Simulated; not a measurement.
**Levels of theory for the phonons of YB6 (Pm-3m)**

Which level is worth its cost for the vibrations of YB6 (Pm-3m)?

Main program and level: unnamed code; DFT PBEsol, scalar-relativistic, plane waves, PAW; PAW set soft_1, in the first sound run; inputs show where later runs differ.

The database entry behind the starting cell differs from later determinations by our own check (about 0.3 % long, ideal inner coordinate), so it need not match the best structure at ambient conditions.

**1. Set-up**

The structure is cubic, space group Pm-3m (No. 221). The conventional cell has a = 4.113 Å, b = 4.113 Å, c = 4.113 Å, α = 90.00°, β = 90.00°, γ = 90.00°. Y has 24 B at 3.03 Å nearest. Nearest to B lie 6 B at 1.70 to 2.41 Å and 4 Y at 3.03 Å. Farther neighbours are not listed.

**2. Coarse relaxation**

The start is far from rest, so a relaxation with loose tolerances brings it close first.

The input, input.yaml:

```yaml
crystal:
  lattice:
    - [4.113, 0.0, 0.0]
    - [0.0, 4.113, 0.0]
    - [0.0, 0.0, 4.113]
  atoms:
    - { symbol: "Y", position: [0.0, 0.0, 0.0] }
    - { symbol: B, position: [0.207, 0.5, 0.5] }
    - { symbol: B, position: [0.5, 0.207, 0.5] }
    - { symbol: B, position: [0.793, 0.5, 0.5] }
    - { symbol: B, position: [0.5, 0.793, 0.5] }
    - { symbol: B, position: [0.5, 0.5, 0.207] }
    - { symbol: B, position: [0.5, 0.5, 0.793] }
kpoints:
  mp_grid: { grid: [6, 6, 6] }
hamiltonian:
  xc: pbesol
  pseudopotentials: { kind: paw, paw: { folder: soft_1 }, xc_functional: pbe }
scf:
  occupations: { method: gaussian, width: 0.1 }
output:
  forces: true
  stress: true
  eigenvalues: true
relax:
  adjacent_minimum: "off"
  f_tol: 0.05
  max_steps: 80
  cell: { stress_tol: 0.5 }
```

Launch:

```
dft run input.yaml --threads 4 --pin off --max-ram 16384MiB --backend cpu --events-out ev --progress --plain --runs-dir out
```

Numbers of over 12 decimals in the logs are rounded to 6 here.

Output:

```text
The last accepted step is kept in <dir> (removed where the run ends without a failure and the disk answers)
Engine: dft, aarch64-unknown-linux-gnu
Pseudopotentials: kind: paw
Pseudopotential: Y, paw, valence charge 11, recommended cutoff 420 eV (normal), soft_1/Y.paw
Pseudopotential: B, paw, valence charge 3, recommended cutoff 420 eV (normal), soft_1/B.paw
Functional definition: PBEsol
[...]
- [4.076216, 0, 0]
    - [0, 4.076216, 0]
    - [0, 0, 4.076216]
  atoms:
    - { symbol: Y, position: [3.003199724070706e-19, 2.405384105015842e-19, 2.4100913146147073e-19] }
    - { symbol: B, position: [0.198904, 0.5, 0.5] }
    - { symbol: B, position: [0.5, 0.198904, 0.5] }
    - { symbol: B, position: [0.801096, 0.5, 0.5] }
    - { symbol: B, position: [0.5, 0.801096, 0.5] }
    - { symbol: B, position: [0.5, 0.5, 0.198904] }
    - { symbol: B, position: [0.5, 0.5, 0.801096] }
[key lines of the parts left out:]
SCF converged after 3 iterations
Free energy (F): -4713.910558 eV
Fermi energy:    11.657015 eV
P = ⅓ Tr σ = -0.0648 GPa (-0.648 kbar)
```

Wall time 3.2 s (4 threads of Arm Neoverse V1, shared host); peak memory 0.37 GiB.

Relaxation path:

```csv
step,energy less that of the first step (eV),largest force component (eV/Å),pressure (GPa),volume (Å³)
1,0.0000,2.1730,-1.96,69.58
2,-0.1983,0.9842,1.66,67.43
3,-0.2371,0.0212,0.98,67.36
4,-0.2378,0.0053,-0.02,67.73
5*,-0.2364,0.0055,-0.06,67.73
```

Relaxation steps marked * repeat the geometry before them on a plane-wave basis chosen anew for their cell, so energy and pressure can jump there.

The run keeps the 48 symmetry operations that it works with, so distortions that break them were not tested.

```csv
"conventional cell, symmetrised",before,after,change
a (Å),4.113,4.076,-0.9 %
b (Å),4.113,4.076,-0.9 %
c (Å),4.113,4.076,-0.9 %
volume (Å³/atom),9.94,9.68,-2.7 %
```

The atoms that moved most (Å, as changes of fractional coordinates times the final cell):

| atom | dx | dy | dz | length |
| --- | --- | --- | --- | --- |
| B2 | -0.033 | 0.000 | 0.000 | 0.033 |
| B3 | 0.000 | -0.033 | 0.000 | 0.033 |
| B6 | 0.000 | 0.000 | -0.033 | 0.033 |
| B4 | 0.033 | 0.000 | 0.000 | 0.033 |
| B5 | 0.000 | 0.033 | 0.000 | 0.033 |
| B7 | 0.000 | 0.000 | 0.033 | 0.033 |

Numbers from this step:

```yaml
pressure: -0.06476 GPa
volume_per_atom: 9.675 Å³
gap_on_the_k_mesh: 0 eV
```

In this step the volume went from 9.94 to 9.68 Å³/atom.

**3. Relaxation**

Harmonic phonons are second derivatives at a point where the forces vanish, and they are wanted at zero stress, so atoms and cell are relaxed first.

input.yaml, the sections that differ from step 2:

```yaml
crystal:
  lattice:
    - [4.0762155516, 0.0, 0.0]
    - [0.0, 4.0762155516, 0.0]
    - [0.0, 0.0, 4.0762155516]
  atoms:
    - { symbol: "Y", position: [0.0, 0.0, 0.0] }
    - { symbol: B, position: [0.1989040643, 0.5, 0.5] }
    - { symbol: B, position: [0.5, 0.1989040643, 0.5] }
    - { symbol: B, position: [0.8010959357, 0.5, 0.5] }
    - { symbol: B, position: [0.5, 0.8010959357, 0.5] }
    - { symbol: B, position: [0.5, 0.5, 0.1989040643] }
    - { symbol: B, position: [0.5, 0.5, 0.8010959357] }
kpoints:
  mp_grid: { grid: [10, 10, 10] }
relax:
  adjacent_minimum: "off"
  f_tol: 0.005
  max_steps: 80
  cell: { stress_tol: 0.05 }
# hamiltonian, scf, output: as in step 2
```

Output:

```text
[...]
Crystal: 7 atoms, lattice volume = 67.728 Å³
Basis set: ecut = 420 eV, 1357 PW (Γ), exchange–correlation on 60×60×60 points (8 copies of the dense FFT grid, shifted against one another)
Bands: 22, of which v1, the nominal top of the filled ones, is band 15 counted from 1 (14 counted from 0)
Symmetry: 48 space group operations
[...]
k-points: 56 of 1000
[...]
cell:  # Å, volume = 67.6850 Å³
    - [4.075342, 0, 0.0]
    - [0, 4.075342, 0]
    - [0, 0, 4.075342]
  atoms:
    - { symbol: Y, position: [0, 0, 0] }
    - { symbol: B, position: [0.198806, 0.5, 0.5] }
    - { symbol: B, position: [0.5, 0.198806, 0.5] }
    - { symbol: B, position: [0.801194, 0.5, 0.5] }
    - { symbol: B, position: [0.5, 0.801194, 0.5] }
    - { symbol: B, position: [0.5, 0.5, 0.198806] }
    - { symbol: B, position: [0.5, 0.5, 0.801194] }
[key lines of the parts left out:]
SCF converged after 3 iterations
Free energy (F): -4713.921187 eV
Fermi energy:    11.619491 eV
P = ⅓ Tr σ = 0.0091 GPa (0.091 kbar)
```

Wall time 5.6 s (4 threads); peak memory 0.41 GiB.

Little changed from the start: no atom moved by 0.005 Å and no cell edge by 0.1 %.

Numbers from this step:

- pressure: 0.009143 GPa
- volume per atom: 9.669 Å³

In this step the volume went from 9.68 to 9.67 Å³/atom.

**4. Tight relaxation**

Phonons need a cell at rest on their own settings, so the relaxation is repeated with tight tolerances on forces and stress on the k mesh and occupations of the first response run.

The input, input.yaml:

```yaml
crystal:
  lattice:
    - [4.0753421111, 0.0, 0.0]
    - [0.0, 4.0753421111, 0.0]
    - [0.0, 0.0, 4.0753421111]
  atoms:
    - { symbol: "Y", position: [0.0, 0.0, 0.0] }
    - { symbol: B, position: [0.198806379, 0.5, 0.5] }
    - { symbol: B, position: [0.5, 0.198806379, 0.5] }
    - { symbol: B, position: [0.801193621, 0.5, 0.5] }
    - { symbol: B, position: [0.5, 0.801193621, 0.5] }
    - { symbol: B, position: [0.5, 0.5, 0.198806379] }
    - { symbol: B, position: [0.5, 0.5, 0.801193621] }
kpoints:
  mp_grid: { grid: [12, 12, 12] }
hamiltonian:
  xc: pbesol
  pseudopotentials: { kind: paw, paw: { folder: soft_1 }, xc_functional: pbe }
scf:
  occupations: { method: methfessel_paxton, width: 0.2 }
output:
  forces: true
  stress: true
  eigenvalues: true
relax:
  adjacent_minimum: "off"
  f_tol: 0.001
  max_steps: 60
  cell: { stress_tol: 0.01 }
```

Output:

```text
[...]
Crystal: 7 atoms, lattice volume = 67.685 Å³
Basis set: ecut = 420 eV, 1357 PW (Γ), exchange–correlation on 60×60×60 points (8 copies of the dense FFT grid, shifted against one another)
Bands: 22, of which v1, the nominal top of the filled ones, is band 15 counted from 1 (14 counted from 0)
Symmetry: 48 space group operations
[...]
k-points: 84 of 1728
[...]
cell:  # Å, volume = 67.6892 Å³
    - [4.075427, 0, 0.0]
    - [0, 4.075427, 0.0]
    - [0.0, 0.0, 4.075427]
  atoms:
    - { symbol: Y, position: [0, 0, 0] }
    - { symbol: B, position: [0.198794, 0.5, 0.5] }
    - { symbol: B, position: [0.5, 0.198794, 0.5] }
    - { symbol: B, position: [0.801206, 0.5, 0.5] }
    - { symbol: B, position: [0.5, 0.801206, 0.5] }
    - { symbol: B, position: [0.5, 0.5, 0.198794] }
    - { symbol: B, position: [0.5, 0.5, 0.801206] }
[key lines of the parts left out:]
SCF converged after 4 iterations
Free energy (F): -4713.918178 eV
Fermi energy:    11.676052 eV
P = ⅓ Tr σ = 0.0001 GPa (0.001 kbar)
```

The job ended after 7.9 s (4 threads; peak memory 0.44 GiB).

Little changed from the start: no atom moved by 0.005 Å and no cell edge by 0.1 %.

This step gave:

| Item | Value |
| --- | --- |
| pressure | 9.58e-5 GPa |
| volume per atom | 9.670 Å³ |

The largest force component left is 0.033 meV/Å and the pressure is 0.000 GPa, within the tolerances set. The cell now holds 9.67 Å³/atom.

**5. Phonons at this level, cutoff 420 eV, level PBEsol, PAW; PAW set soft 1**

Phonons at the base level, against which the other rungs are read.

input.yaml, the sections that differ from step 4:

```yaml
crystal:
  lattice:
    - [4.0754271314, 0.0, 0.0]
    - [0.0, 4.0754271314, 0.0]
    - [0.0, 0.0, 4.0754271314]
  atoms:
    - { symbol: "Y", position: [0.0, 0.0, 0.0] }
    - { symbol: B, position: [0.1987941693, 0.5, 0.5] }
    - { symbol: B, position: [0.5, 0.1987941693, 0.5] }
    - { symbol: B, position: [0.8012058307, 0.5, 0.5] }
    - { symbol: B, position: [0.5, 0.8012058307, 0.5] }
    - { symbol: B, position: [0.5, 0.5, 0.1987941693] }
    - { symbol: B, position: [0.5, 0.5, 0.8012058307] }
output:
  eigenvalues: true
phonons:
  method: dfpt
# kpoints, hamiltonian, scf: as in step 4
# relax: removed
```

Output:

```text
zone centre: on kpoints.mp_grid the ground state, and the responses unless they are solved on pairs of k-points, stand on 343 of the mesh's 1728 k-points, reduced under 4 symmetry operations, with k and −k counted as one. Each operation leaves every solved displacement unchanged or reverses it
[...]
Crystal: 7 atoms, lattice volume = 67.689 Å³
Basis set: ecut = 420 eV, 1357 PW (Γ), exchange–correlation on 60×60×60 points (8 copies of the dense FFT grid, shifted against one another)
Bands: 22, of which v1, the nominal top of the filled ones, is band 15 counted from 1 (14 counted from 0)
Symmetry: 48 space group operations
k-points: 343 of 1728 (irreducible under 4 space group operations, time reversal used)
[...]
SCF iter   1: F=—  HF=-4717.634540 eV  |F-HF|=—  |Δ(HF+E_count)|=         —  Δρ=8.55e-2  dr2=1.12e1  ethr=3.10e-3  ⟨swp⟩=5.3  Hψ=36644  notcnv=0
[...]
SCF iter  10: F=-4713.918178 eV  HF=-4713.918178 eV  |F-HF|=1.82e-12  |Δ(HF+E_count)|=    0.00e0  S|Δr|=    0.00e0  Δρ=4.05e-8  dr2=8.00e-13  ethr=1.00e-12  ⟨swp⟩=12.4  Hψ=44897  notcnv=0
SCF 1 converged in 10 iterations: F = -4713.918178 eV  dr2 = 8.00e-13
[...]
DFPT response loops at Γ: preconditioner auto → Kerker (q_TF=auto, 2.369 Å⁻¹) (partly filled bands, converged f_vac=0.000); β = 1.00, the filter's whole step (`scf.mixing.beta` (0.50) is not read by the response loops under this deck's `scf.mixing.preconditioner`; to damp them name `kerker` or `kerker_dos`, under which they read `scf.mixing.beta`, and type it under 1.00, their step now; both keys bind the ground state too); Broyden in place of MSR1
SCF converged after 10 iterations
[...]
Free energy (F): -4713.918178 eV
[...]
Internal energy: -4713.917392 eV  (E = F + TS)
E sigma→0 (E₀):  -4713.917981 eV
Entropy (-TS):   -0.000786 eV (-0.112 meV/atom)
Fermi energy:    11.676052 eV
[...]
--- Band table (eV; the first three rows and the last of 343) ---
  k-point 0: bands = [... 11 lower, 9.6328, 9.6328, 9.6328, 12.6442, 12.6442, 12.7256, 12.7256, 12.7256, ... 3 higher]
  k-point 1: bands = [... 11 lower, 9.4176, 9.4176, 9.6672, 11.7366, 12.7098, 13.0038, 13.0038, 13.6775, ... 3 higher]
  k-point 2: bands = [... 11 lower, 8.9511, 8.9511, 9.7662, 10.8687, 12.8986, 13.4772, 13.4772, 14.3222, ... 3 higher]
  k-point 342: bands = [... 11 lower, 9.0783, 9.0783, 9.0783, 14.2772, 14.5082, 14.5082, 14.8263, 14.8263, ... 3 higher]
--- Phonons (Γ-DFPT): 3 representative perturbations + reference, on 343 of 1728 k-points (Σ response iterations 9) ---
  k mesh reduced under 4 symmetry operations, with k and −k counted as one. Each operation leaves every solved displacement unchanged or reverses it
  ASR residual: 1.415e-5 → 0.000e0 eV/Å²; symmetrization residual: 6.830e-7 eV/Å²
  ASR residual per site (eV/Å²): 1.42e-5 1.28e-5 1.28e-5 1.28e-5 1.28e-5 1.28e-5 1.28e-5
  Γ frequencies (cm⁻¹): 0.00 0.00 0.00 106.46 106.46 106.46 521.03 521.03 521.03 544.95 544.95 544.95 721.68 721.68 721.68 881.84 881.84 881.84 1207.11 1207.11 1363.38
  non-analytic LO–TO correction: not included (Born effective charges unavailable; polar crystals: no LO–TO splitting at Γ)
```

Run time: 50 s. Hardware: 4 threads; peak memory 2 GiB; 3.1 min of CPU time.

Reading the cycles: dr2 is the Hartree energy of the density residual (eV), the measure of convergence; HF is the Harris–Foulkes estimate of the energy, which meets the free energy F at convergence.

This step gave:

- sum-rule residual before enforcement: 1.42e-5 eV/Å²
- point group: m-3m
- highest optical mode at the zone centre (no LO-TO term): 1363 cm⁻¹
- lowest optical zone-centre mode: 106.5 cm⁻¹

Patterns of degenerate modes are one choice out of their space. Modes at Γ, with each element's share of the kinetic energy:

| mode | frequency (cm⁻¹) | symmetry | Y % | B % |
| --- | --- | --- | --- | --- |
| 1 | 0.0 | acoustic | 58 | 42 |
| 2 | 0.0 | acoustic | 58 | 42 |
| 3 | 0.0 | acoustic | 58 | 42 |
| 4 | 106.5 | T1u | 42 | 58 |
| 5 | 106.5 | T1u | 42 | 58 |
| 6 | 106.5 | T1u | 42 | 58 |
| 7 | 521.0 | T2u | 0 | 100 |
| 8 | 521.0 | T2u | 0 | 100 |
| 9 | 521.0 | T2u | 0 | 100 |
| 10 | 545.0 | T1g | 0 | 100 |
| 11 | 545.0 | T1g | 0 | 100 |
| 12 | 545.0 | T1g | 0 | 100 |
| 13 | 721.7 | T2g | 0 | 100 |
| 14 | 721.7 | T2g | 0 | 100 |
| 15 | 721.7 | T2g | 0 | 100 |
| 16 | 881.8 | T1u | 0 | 100 |
| 17 | 881.8 | T1u | 0 | 100 |
| 18 | 881.8 | T1u | 0 | 100 |
| 19 | 1207.1 | Eg | 0 | 100 |
| 20 | 1207.1 | Eg | 0 | 100 |
| 21 | 1363.4 | A1g | 0 | 100 |

Displacements in mode 4 (106.5 cm⁻¹), the largest set to 1:
```
Y1   0.01  0.00  0.71
B2  -0.01  0.00 -0.96
B3  -0.01  0.00 -0.96
B4  -0.01  0.00 -0.96
B5  -0.01  0.00 -0.96
B6  -0.01  0.00 -1.00
B7  -0.01  0.00 -1.00
```

Displacements in mode 20 (1207.1 cm⁻¹), the largest set to 1:
```
Y1   0.00  0.00  0.00
B2   0.11  0.00  0.00
B3   0.00  0.89  0.00
B4  -0.11  0.00  0.00
B5   0.00 -0.89  0.00
B6   0.00  0.00 -1.00
B7   0.00  0.00  1.00
```

Acoustic zeros apart, the lowest mode solved is real, 106 cm⁻¹.

**6. Relaxation at the next level, cutoff 420 eV, level LDA, PAW; PAW set soft 1**

LDA is the simplest rung. It overbinds, so a smaller cell is to be expected. The cell is relaxed at this level first, starting from the base cell; the level goes from PBEsol, PAW; PAW set soft_1 to LDA, PAW; PAW set soft_1.

This step: DFT LDA, scalar-relativistic, plane waves, PAW; PAW set soft_1.

Edit input.yaml of step 5 so:

```diff
@@ -16,3 +16,3 @@
 hamiltonian:
-  xc: pbesol
+  xc: lda
   pseudopotentials: { kind: paw, paw: { folder: soft_1 }, xc_functional: pbe }
@@ -21,4 +21,9 @@
 output:
+  forces: true
+  stress: true
   eigenvalues: true
-phonons:
-  method: dfpt
+relax:
+  adjacent_minimum: "off"
+  f_tol: 0.001
+  max_steps: 60
+  cell: { stress_tol: 0.01 }
```

Output:

```text
[...]
Crystal: 7 atoms, lattice volume = 67.689 Å³
Basis set: ecut = 420 eV, 1357 PW (Γ)
Bands: 22, of which v1, the nominal top of the filled ones, is band 15 counted from 1 (14 counted from 0)
Symmetry: 48 space group operations
[...]
k-points: 84 of 1728
[...]
cell:  # Å, volume = 65.9721 Å³
    - [4.040670, 0, 0]
    - [0, 4.040670, 0]
    - [0, 0, 4.040670]
  atoms:
    - { symbol: Y, position: [0, 0, 0] }
    - { symbol: B, position: [0.198994, 0.5, 0.5] }
    - { symbol: B, position: [0.5, 0.198994, 0.5] }
    - { symbol: B, position: [0.801006, 0.5, 0.5] }
    - { symbol: B, position: [0.5, 0.801006, 0.5] }
    - { symbol: B, position: [0.5, 0.5, 0.198994] }
    - { symbol: B, position: [0.5, 0.5, 0.801006] }
[key lines of the parts left out:]
SCF converged after 5 iterations
Free energy (F): -4647.099884 eV
Fermi energy:    11.836869 eV
P = ⅓ Tr σ = -0.0008 GPa (-0.008 kbar)
```

Run time: 15 s. Hardware: 4 threads; peak memory 0.43 GiB.

The steps of the relaxation:

```csv
step,energy less that of the first step (eV),largest force component (eV/Å),pressure (GPa),volume (Å³)
1,0.0000,0.1554,-4.67,67.69
2,-0.0228,0.1725,-1.75,66.57
3,-0.0276,0.0380,0.02,65.97
4,-0.0276,0.0024,0.01,65.98
5,-0.0276,0.0002,0.00,65.99
6*,-0.0258,0.0003,-0.04,65.99
7,-0.0259,0.0002,0.00,65.97
8*,-0.0259,0.0002,0.00,65.97
```

Relaxation steps marked * repeat the geometry before them on a plane-wave basis chosen anew for their cell, so energy and pressure can jump there.

Forces are held to the 48 operations that the run works with; a distortion that breaks them can't arise in this run.

```csv
"conventional cell, symmetrised",before,after,change
a (Å),4.075,4.041,-0.9 %
b (Å),4.075,4.041,-0.9 %
c (Å),4.075,4.041,-0.9 %
volume (Å³/atom),9.67,9.42,-2.5 %
```

Final coordinates:

```
Y B
1.0
     4.04067    0.00000    0.00000
     0.00000    4.04067    0.00000
     0.00000    0.00000    4.04067
Y B
1 6
Direct
  0.00000 0.00000 0.00000
  0.19899 0.50000 0.50000
  0.50000 0.19899 0.50000
  0.80101 0.50000 0.50000
  0.50000 0.80101 0.50000
  0.50000 0.50000 0.19899
  0.50000 0.50000 0.80101
```

Numbers from this step:

- pressure: -7.96e-4 GPa
- volume per atom: 9.425 Å³

The volume is 9.42 Å³/atom, -2.5 % against the base level.

**7. Phonons at this level, cutoff 420 eV, level LDA, PAW; PAW set soft 1**

Phonons at this level's own cell.

input.yaml, the sections that differ from step 6:

```yaml
crystal:
  lattice:
    - [4.0406698939, 0.0, 0.0]
    - [0.0, 4.0406698939, 0.0]
    - [0.0, 0.0, 4.0406698939]
  atoms:
    - { symbol: "Y", position: [0.0, 0.0, 0.0] }
    - { symbol: B, position: [0.1989941032, 0.5, 0.5] }
    - { symbol: B, position: [0.5, 0.1989941032, 0.5] }
    - { symbol: B, position: [0.8010058968, 0.5, 0.5] }
    - { symbol: B, position: [0.5, 0.8010058968, 0.5] }
    - { symbol: B, position: [0.5, 0.5, 0.1989941032] }
    - { symbol: B, position: [0.5, 0.5, 0.8010058968] }
output:
  eigenvalues: true
phonons:
  method: dfpt
# kpoints, hamiltonian, scf: as in step 6
# relax: removed
```

Output:

```text
[...]
Crystal: 7 atoms, lattice volume = 65.972 Å³
Basis set: ecut = 420 eV, 1309 PW (Γ), exchange–correlation on 60×60×60 points (8 copies of the dense FFT grid, shifted against one another)
Bands: 22, of which v1, the nominal top of the filled ones, is band 15 counted from 1 (14 counted from 0)
Symmetry: 48 space group operations
k-points: 343 of 1728 (irreducible under 4 space group operations, time reversal used)
[...]
k-point 2: bands = [... 11 lower, 9.0572, 9.0572, 9.8752, 11.0216, 13.0953, 13.6692, 13.6692, 14.5140, ... 3 higher]
  k-point 342: bands = [... 11 lower, 9.1841, 9.1841, 9.1841, 14.5329, 14.7170, 14.7170, 15.0839, 15.0839, ... 3 higher]
[...]
ASR residual: 8.155e-6 → 0.000e0 eV/Å²; symmetrization residual: 1.112e-6 eV/Å²
  ASR residual per site (eV/Å²): 2.18e-6 8.15e-6 8.15e-6 8.15e-6 8.15e-6 8.15e-6 8.15e-6
[...]
[key lines of the parts left out:]
SCF converged after 10 iterations
Free energy (F): -4647.099886 eV
Fermi energy:    11.836869 eV
```

Elapsed: 49 s, on 4 threads; peak memory 1.9 GiB.

Patterns of degenerate modes are one choice out of their space. Modes at Γ, with each element's share of the kinetic energy:

```csv
mode,frequency (cm⁻¹),symmetry,Y %,B %
1,0.0,acoustic,58,42
2,0.0,acoustic,58,42
3,0.0,acoustic,58,42
4,112.8,T1u,42,58
5,112.8,T1u,42,58
6,112.8,T1u,42,58
7,532.6,T2u,0,100
8,532.6,T2u,0,100
9,532.6,T2u,0,100
10,556.9,T1g,0,100
11,556.9,T1g,0,100
12,556.9,T1g,0,100
13,736.8,T2g,0,100
14,736.8,T2g,0,100
15,736.8,T2g,0,100
16,898.8,T1u,0,100
17,898.8,T1u,0,100
18,898.8,T1u,0,100
19,1228.8,Eg,0,100
20,1228.8,Eg,0,100
21,1388.3,A1g,0,100
```

The highest optical mode at the zone centre (no LO-TO term) is 1388.3 cm⁻¹, +24.9 cm⁻¹ against the base run, at a volume -2.5 % from the base. Acoustic zeros apart, the lowest mode solved is real, 113 cm⁻¹.

[end of part 1 of 2]

[Logs are printed without paths, hosts, clocks, repeated set-up lines and the standing remarks that a program may print on its own settings, such as how far it seeks lower states.]

[Hosts, paths, dates, database ids (printed as entryN), source tags and the programs' standing remarks are cut or masked in the printed files.]
